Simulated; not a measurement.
# AlN (F-43m):Al_N, thermodynamic levels from a 54-atom cell, part 2 of 2

Wanted: the transition levels of a antisite in AlN (F-43m), from a cell of 54 host atoms with 1 N taken out and 1 Al put in.

Place-levels on r2SCAN runs: charge-transition levels and formation energies with image-charge correction and potential alignment at the atomic sites.

So far: Set-up; The runs of each charge state; Levels against the band edges, r2SCAN.

## 3. Levels against the band edges, r2SCAN (continued)

Levels between the charges placed, in eV above the valence top:

|  | gap (eV) | (+2/+1) | (+1/0) | (0/−1) | (−1/−2) |
| --- | --- | --- | --- | --- | --- |
| r2SCAN | 3.93 | 3.43 | 2.88 | 3.72 | 4.16 |

Corrections by state:

| charge | moment (μB) | image terms and alignment (eV) | band filling (eV) | ε used | over the lowest of its charge, as the program ranks them, band filling apart (eV) |
| --- | --- | --- | --- | --- | --- |
| +2 | 2.0 | 1.235 | - | 8.52 | 0.000 |
| +1 | 1.0 | 0.377 | - | 8.52 | 0.000 |
| 0 | 2.0 | 0.000 | - | - | 0.000 |
| −1 | 1.0 | 0.147 | - | 8.52 | 0.000 |
| −2 | 0.0 | 0.820 | -0.354 | 8.52 | 0.000 |
| +2 | 0.0 | 1.233 | - | 8.52 | 0.335 |
| 0 | 0.0 | 0.000 | - | - | 0.167 |
| −2 | 2.0 | 0.714 | - | 8.52 | 0.178 |

The charged structures listed were also run neutral, and place-levels reads from each pair, by the potential or the spins, how wide the charge is by which they differ; that can be the carrier of either run.

| charge | rms radius (Å) | spread where it is widest against the cell (Å) | wide from (Å) | reading |
| --- | --- | --- | --- | --- |
| +2 | 3.0 | 2.02 | 1.31 | wide |
| +1 | 1.5 | 0.90 | 1.31 | narrow |
| −1 | 2.1 | 1.28 | 1.31 | narrow |
| −2 | 2.0 | 1.15 | 1.31 | narrow |

The neutral runs of these pairs need not share the spin of the lowest neutral state, and very wide values only mean spread over the cell.

From the program's caveats on the states, each cut to its opening words:

- charge +2 (2 μB): it parts from the run at its places by a charge that spreads by about 2 Å along one vector (1.3 Å or more is wide), by its potential at epsilon 4.64, taken for [...]
- charge +2 (2 μB): its alignment with the host at atomic sites is doubtful: the mean over the far sites moves by -0.1464 eV from their farther parts to their nearer, more than [...]
- charge +2 (2 μB), +1 (1 μB), 0 (2 μB), −1 (1 μB), −2 (2 μB): flagged: stability check not made
- charge 0 (2 μB): its alignment with the host at atomic sites is doubtful: the mean over the far sites moves by +0.1416 eV from their farther parts to their nearer, more than [...]
- charge −1 (1 μB): its alignment with the host at atomic sites is doubtful: the mean over the far sites moves by +0.2653 eV from their farther parts to their nearer, more than [...]
- charge −2: it parts from the run that its charge is read beside by 2 carriers, of which the mean alone is read, by its potential at epsilon 4.64, taken for that of held [...]
- charge −2: a band-filling correction moves a carrier to the host's band edge, which changes its energy by -0.354 eV
- charge −2: its alignment with the host at atomic sites is doubtful: the mean over the far sites moves by +0.3706 eV from their farther parts to their nearer, more than [...]
- charge +2: it parts from the run at its places by a charge that spreads by about 1.9 Å along one vector (1.3 Å or more is wide), by its potential at epsilon 4.64, taken [...]
- charge +2: its alignment with the host at atomic sites is doubtful: the mean over the far sites moves by -0.1345 eV from their farther parts to their nearer, more than [...]
- charge +2: its sublattices stand up to 0.0051 Å off the host's, which by the two runs' forces adds about -0.01 eV to its energy against the host's, and moves the band [...]
- charge 0: its alignment with the host at atomic sites is doubtful: the mean over the far sites moves by +0.0699 eV from their farther parts to their nearer, more than [...]
- charge −2 (2 μB): it parts from the run at its places by a charge that spreads by about 2.3 Å along one vector (1.3 Å or more is wide), by its potential at epsilon 4.64, taken [...]
- charge −2 (2 μB): its alignment with the host at atomic sites is doubtful: the mean over the far sites moves by +0.3056 eV from their farther parts to their nearer, more than [...]

The host's formation energy from the elements is -1.604 eV per atom; it sets how far the chemical potentials can move.

Limit set by the element alone; other compounds of these elements are not counted. Chemical potentials from the elements' reference states: Al 0.00 eV, N -3.21 eV. Formation energies (Al-rich), with the Fermi level at the valence top and at the conduction bottom (gap 3.93 eV):

| charge | at valence top (eV) | at conduction bottom (eV) | correction included (eV) |
| --- | --- | --- | --- |
| +2 | 3.57 | 11.42 | 1.23 |
| +1 | 7.00 | 10.92 | 0.38 |
| 0 | 9.88 | 9.88 | 0.00 |
| −1 | 13.59 | 9.67 | 0.15 |
| −2 | 17.75 | 9.90 | 0.47 |

Fermi level (eV), lowest formation energy (eV) and a bar from the least value:
```
     0.00       3.57 
     0.36       4.28 ###
     0.71       5.00 #######
     1.07       5.71 ##########
     1.43       6.42 ##############
     1.78       7.14 #################
     2.14       7.86 ####################
     2.50       8.57 ########################
     2.86       9.28 ###########################
     3.21       9.88 ##############################
     3.57       9.88 ##############################
     3.93       9.67 #############################
```

Limit set by the element alone; other compounds of these elements are not counted. Chemical potentials from the elements' reference states: N 0.00 eV, Al -3.21 eV. Formation energy by charge state (N-rich; gap 3.93 eV):

| charge | at valence top (eV) | at conduction bottom (eV) | correction included (eV) |
| --- | --- | --- | --- |
| +2 | 9.99 | 17.84 | 1.23 |
| +1 | 13.42 | 17.34 | 0.38 |
| 0 | 16.29 | 16.29 | 0.00 |
| −1 | 20.01 | 16.08 | 0.15 |
| −2 | 24.17 | 16.32 | 0.47 |

(Fermi level (eV), lowest formation energy (eV)): (0.00, 9.99), (0.36, 10.70), (0.71, 11.41), (1.07, 12.13), (1.43, 12.84), (1.78, 13.55), (2.14, 14.27), (2.50, 14.99), (2.86, 15.70), (3.21, 16.29), (3.57, 16.29), (3.93, 16.08)

## 4. What a wrong or other choice does

In this try the input is made faulty on purpose, to show what that does.

A choice is tested by changing it alone.

levels.try0.yaml is levels.point.yaml with these lines changed:

```diff
-epsilon: 4.64
-static_epsilon: 8.52
+epsilon: 1.0001
+static_epsilon: 1.0001
```

Started as:

```
dft place-levels levels.try0.yaml -- --threads 4 --pin off --max-ram 7536MiB
```

What it wrote:

```text
(+2/+1) 0.000 eV above the valence edge (-1.025 eV without the band-filling correction), 3.926 eV under the conduction edge
(+1/0) 1.394 eV above the valence edge, 2.532 eV under the conduction edge
[...]
formation energy of charge +2: +11.691 eV with the Fermi level at the valence edge
formation energy of charge +1: +11.691 eV with the Fermi level at the valence edge
formation energy of charge 0: +13.085 eV with the Fermi level at the valence edge
formation energy of charge -1: +17.148 eV with the Fermi level at the valence edge
formation energy of charge -2: +21.184 eV with the Fermi level at the valence edge
vertical -2 to 0: no energy, since no alignment is typed
vertical -1 to 0: no energy, since no alignment is typed
vertical +1 to 0: no energy, since no alignment is typed
vertical +2 to 0: no energy, since no alignment is typed
vertical -2 to 0: no energy, since no alignment is typed
vertical +2 to 0: no energy, since no alignment is typed
  edges by r2scan, gap 3.926 eV; the host is sampled to repeats of 18.54 Å
[... the lines on each state left out ...]
```

The change: no screening of the image charge.

Levels in eV above the valence top; the changed ones are not the defect's:

|  | gap (eV) | (+2/+1) | (+1/0) | (0/−1) | (−1/−2) |
| --- | --- | --- | --- | --- | --- |
| changed | 3.93 | 0.00 | 1.39 | 4.06 | 4.04 |
| as set up | 3.93 | 3.43 | 2.88 | 3.72 | 4.16 |

The largest shift is 3.43 eV, band-filling terms included.

## 5. Results

```
gap of the host                                                          : 3.93 eV (r2SCAN)
level (plus 2/plus 1)                                                    : 3.43 eV above the valence top, not a change between lowest states
level (plus 1/0)                                                         : 2.88 eV above the valence top, not a change between lowest states
level (0/minus 1)                                                        : 3.72 eV above the valence top
level (minus 1/minus 2)                                                  : 4.16 eV above the valence top, past the conduction bottom (4.51 eV above the valence top without the band-filling term)
level (plus 2/0)                                                         : 3.15 eV above the valence top
lowest of the charges placed, just above the valence top (0.02 eV)       : +2
lowest of the charges placed, just below the conduction bottom (0.02 eV) : −1
lowest formation energy at mid-gap of the charges run, Al-rich           : 7.50 eV
lowest formation energy at mid-gap of the charges run, N-rich            : 13.91 eV
```

Of the charges placed (−2, −1, 0, +1 and +2), the lowest changes at 3.15 eV (+2/0) and 3.72 eV (0/−1) above the valence top, in a gap of 3.93 eV. (+2/0) passes over charge +1, which lies 0.27 eV above the two there; a lower structure or spin state of it, if missed, would change that. Charges above +2 were not placed, so these runs say nothing of levels that involve them. States placed: +2 at 2 μB and 0 μB; +1 at 1 μB; 0 at 2 μB and 0 μB; −1 at 1 μB; −2 at 0 μB and 2 μB. Other spin states or structures, where not listed, weren't placed. The program finds carriers beyond a band edge of the host and adds a band-filling term at charge −2 (-0.35 eV); steps to such a charge show no bound level, and a defect level inside a band would be read the same way. At charge 0 and +2 the atom put in ends up to 1.8 Å from its starting place, so the name tells the start alone and the levels can join different sites. The program doubts the alignment of potentials for at least one state, a sign that the cell is small. What this leaves open: r2SCAN makes the gap too small and tends to spread out bound carriers; where a gas molecule sets a chemical potential or the host's formation energy, its binding is uncorrected; force components of up to 0.31 eV/Å remain in a run at the final settings.

Wall times in the study that this comes from, which may hold more runs than are used here, all on 4 threads of Arm Neoverse V1, shared host:

| run | level | formula | atoms | charge | k-mesh | cutoff | runs | wall time |
| --- | --- | --- | --- | --- | --- | --- | --- | --- |
| relaxation of atoms | r2SCAN | Al14N13 | 54 | -2 to +2 | 1×1×1 | 500 eV | 3 | 63 s to 3.1 min each |
| relaxation of atoms | r2SCAN, spin-polarised | Al14N13 | 54 | -2 to +2 | 1×1×1 | 500 eV | 5 | 2.3 to 11 min each |
| relaxation of atoms and bands | r2SCAN | AlN | 2 | 0 | 3×3×3 | 500 eV | 1 | 2.2 s |
| SCF, from a saved state | r2SCAN | Al14N13 | 54 | -2 to +2 | 2×2×2 | 500 eV | 9 | 36 to 49 s each |
| SCF and fields at the nuclei, from a saved state | r2SCAN, spin-polarised | Al14N13 | 54 | -2 to +2 | 2×2×2 | 500 eV | 5 | 1.9 to 2.4 min each |
| SCF and bands | r2SCAN | AlN | 2 | 0 | 6×6×6 | 500 eV | 1 | 1.7 s |
| place-levels (post-processing) | r2SCAN | Al14N13 | 54 | 0 | – | – | 1 | 0.87 s |
| place-levels (post-processing) (altered settings) | r2SCAN | Al14N13 | 54 | 0 | – | – | 1 | 0.85 s |

Each time is that of one step. Some steps read the files of earlier runs, which need not all be listed here.

[Logs are printed without paths, hosts, clocks, repeated set-up lines and the standing remarks that a program may print on its own settings, such as how far it seeks lower states.]

[Hosts, paths, dates, database ids (printed as entryN), source tags and the programs' standing remarks are cut or masked in the printed files.]

[Where a table of states has a column of steps, it counts the stored structures, which are thinned; the runs took as many ionic steps or more.]

[A defect's name tells the site on which it was built; relaxed atoms can leave that site.]

[For some hosts the program warned that the k-mesh of the response run may be too coarse for force constants and the static dielectric constant; such warnings are not shown here.]
